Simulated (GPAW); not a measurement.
**SnSe2: plasmons and their dispersion**

What would EELS show for SnSe2 at finite q?

Method: DFT, PBE, plane-wave PAW (GPAW data sets), scalar-relativistic, RPA, finite momentum transfer, in GPAW 26.7.0.

## 1. Starting point

The structure is trigonal, space group P-3m1 (No. 164). Conventional cell: a = 3.811 Å, b = 3.811 Å, c = 6.136 Å, α = 90.00°, β = 90.00°, γ = 120.00°. Nearest to Sn lie 6 Se at 2.68 Å. Nearest to Se lie 3 Sn at 2.68 Å. Farther neighbours and most contacts between anions are not listed.

As a file:

```xyz
3
Lattice="3.8110 0.0000 0.0000 -1.9055 3.3004 0.0000 0.0000 0.0000 6.1360" Properties=species:S:1:pos:R:3 pbc="T T T"
Sn    0.0000    0.0000    0.0000
Se    1.9055    1.1001    4.6081
Se    0.0000    2.2003    1.5279
```

## 2. Bands for the response

At the fixed density, many empty bands are solved on the mesh of the response, since the spectrum sums over them.

This step: DFT, PBE, plane-wave PAW (GPAW data sets), scalar-relativistic, bands at fixed density (GPAW 26.7.0).

nscf.py reads:

```python
from ase.dft.bandgap import bandgap
from gpaw import GPAW, FermiDirac

calc = GPAW('gs.gpw').fixed_density(kpts={'size': (9, 9, 5), 'gamma': True}, nbands=75, convergence={'bands': 69},
                                    occupations=FermiDirac(0.001), txt='nscf.txt')
print('gap (eV)', bandgap(calc, output=None)[0])
print('direct gap (eV)', bandgap(calc, direct=True, output=None)[0])
print('top band over the Fermi level (eV)', min(calc.get_eigenvalues(kpt=k)[68] for k in range(len(calc.get_ibz_k_points()))) - calc.get_fermi_level())
calc.write('full.gpw', mode='all')
```

The run is started by

```bash
> OMP_NUM_THREADS=1 python nscf.py
```

Numbers of over 12 decimals in the logs are rounded to 6 here.

Log:

```text
Diagonalizing LCAO Hamiltonian
Converting LCAO to pw mode
convergence criteria:
- Maximum integral of absolute [eigenst]ate change: 4e-08 eV^2 / valence electron
maximum number of iterations: 150

SCF iterations
|iter     |      energy | eigst |  dens |
|iter:   1||             | +3.87 |       |
|iter:   2||             | +2.66 |       |
|iter:   3||             | +1.65 |       |
[...]
|iter:  19||             | -6.67 |       |
|iter:  20||             | -7.06 |       |
|iter:  21||             | -7.44c|       |
SCF steps: 21
  __  _  _
 | _ |_)|_||  |
 |__||  | ||/\| - 26.7.0

Versions:
  Python: 3.12.14
  ASE:    3.29.0
  Numpy:  2.5.5
  Scipy:  1.18.1
  Libxc:  7.0.0

Input parameters:
  mode=PW(ecut=500.0),
  convergence={'bands': 69},
  gpts=array([20, 20, 32]),
  kpts=MonkhorstPack(size=(9, 9, 5), gamma=True),
  maxiter=150,
  nbands=75,
  occupations=Occupations(name='fermi-dirac', width=0.001, fixmagmom=False),
  parallel={},
  xc=XC(name='PBE')

--- standard output ---
gap (eV) 0.771651
direct gap (eV) 1.105973
top band over the Fermi level (eV) 39.281393
```

The job ended after 2.8 min (1 thread of Arm Neoverse V2, shared host; peak memory 0.29 GiB).

Read-outs, printed or worked out from the files:

```
gap on the k-mesh      : 0.7717 eV
direct gap on the mesh : 1.106 eV
```

## 3. Loss at finite momentum

The inverse dielectric function at finite momentum is what electrons and inelastic X-rays measure.

This step: DFT, PBE, plane-wave PAW (GPAW data sets), scalar-relativistic, RPA, finite momentum transfer (GPAW 26.7.0).

eels.py reads:

```python
import numpy as np
from gpaw.response.df import DielectricFunction

df = DielectricFunction('full.gpw', frequencies={'type': 'nonlinear', 'domega0': 0.03, 'omega2': 8},
                        ecut=50,
                        eta=0.15,
                        nbands=69,
                        txt='df.txt')
for i, q_c in enumerate([[0.1111111111, 0.0000000000, 0.0000000000], [0.2222222222, 0.0000000000, 0.0000000000], [0.3333333333, 0.0000000000, 0.0000000000], [0.4444444444, 0.0000000000, 0.0000000000]]):
    df.get_eels_spectrum(xc='RPA', q_c=np.array(q_c), filename=f'eels_{i}.csv')
```

The run is started by

```bash
> OMP_NUM_THREADS=1 python eels.py
```

Log:

```text
Using integrator: PointIntegrator
NonLinearFrequencyDescriptor(from 0.000 to 64.819 eV, 497 points)
Nonperiodic BCs:  [False False False]
Using integrator: PointIntegrator
NonLinearFrequencyDescriptor(from 0.000 to 64.819 eV, 497 points)
Nonperiodic BCs:  [False False False]

Calculating chi0 body with:
    Ground state adapter containing:
    Number of spins: 1
    Number of kpoints: 405
    Number of irreducible kpoints: 50
    Number of completely occupied states: 13
    Number of partially occupied states: 13

    Linear response parametrization:
    q_c: [0.1111111111, 0.0, 0.0]
    Number of frequency points: 497
    Planewave cutoff: 50.0
    Number of bands: 69
    Number of planewaves: 58
    Broadening (eta): 0.15

Integrating chi0 body.

Symmetries of q_c:
    Direct symmetries (Uq -> q): 2
    Indirect symmetries (TUq -> q): 0
In total 2 allowed symmetries.

225 groups of equivalent kpoints. 44.444444% reduction.

Integral kind: spectral function
```

It took 90 s on 1 thread; peak memory 0.36 GiB.

This step gave:

* centre of weight of the strongest loss peak in the window: 17.52 eV

The momentum lies along (0.87, 0.50, 0.00); sum at mesh points, not converged in k. Loss function −Im 1/ε(q,E) against energy loss; read off at these points:

```csv
energy loss (eV),q = 0.21 Å⁻¹,q = 0.42 Å⁻¹,q = 0.63 Å⁻¹,q = 0.85 Å⁻¹
0.0,0,0,0,0
2.0,0.0235,0.0243,0.0263,0.0262
4.0,0.0492,0.0381,0.0425,0.0432
6.0,0.104,0.0906,0.0892,0.108
8.0,0.282,0.263,0.251,0.233
10.0,0.322,0.351,0.336,0.324
12.0,0.587,0.524,0.467,0.387
14.0,1.01,0.828,0.681,0.530
16.0,1.76,1.37,0.941,0.665
17.2,2.53,1.98,1.39,0.978
18.0,2.14,2.05,1.55,1.01
18.3,2.11,2.08,1.62,1.03
20.0,1.41,1.54,1.72,1.34
21.5,0.983,1.16,1.46,1.53
22.0,0.852,1.00,1.22,1.33
24.0,0.523,0.639,0.860,1.22
26.0,0.577,0.676,0.763,0.871
27.5,0.685,0.734,0.749,0.820
28.0,0.588,0.638,0.696,0.771
30.0,0.333,0.327,0.319,0.352
32.0,0.271,0.232,0.229,0.255
34.0,0.214,0.213,0.215,0.224
36.0,0.165,0.164,0.166,0.173
```

The loss function −Im 1/ε(q,E) (q = 0.21 Å⁻¹) has its highest peak at 17.2 eV.

## 4. Outcome

```
centre of weight of the strongest loss peak in the window (loss at finite momentum, q = 0.21 per Å) : 17.5 eV
```

What this shows: At q = 0.21 Å⁻¹ the loss function has distinct maxima near 17.2 eV and 27.4 eV. Loss at finite momentum: the centre of weight of the main loss peak, taken over the points above half height, moves from 17.5 eV at q = 0.21 Å⁻¹ to 21.4 eV at 0.85 Å⁻¹. Heights and fine structure depend on the k-mesh and the broadening typed. The window ends at 36 eV, and stronger loss can lie above it. Excitons are missing, and the PBE gap sets the onset of loss too low as a rule.

[Machine, clock and banner lines and Python warnings are left out of the logs.]

[Logs are printed without paths, hosts, clocks, repeated set-up lines and the standing remarks that a program may print on its own settings, such as how far it seeks lower states.]

[Hosts, paths, dates, database ids (printed as entryN), source tags and the programs' standing remarks are cut or masked in the printed files.]
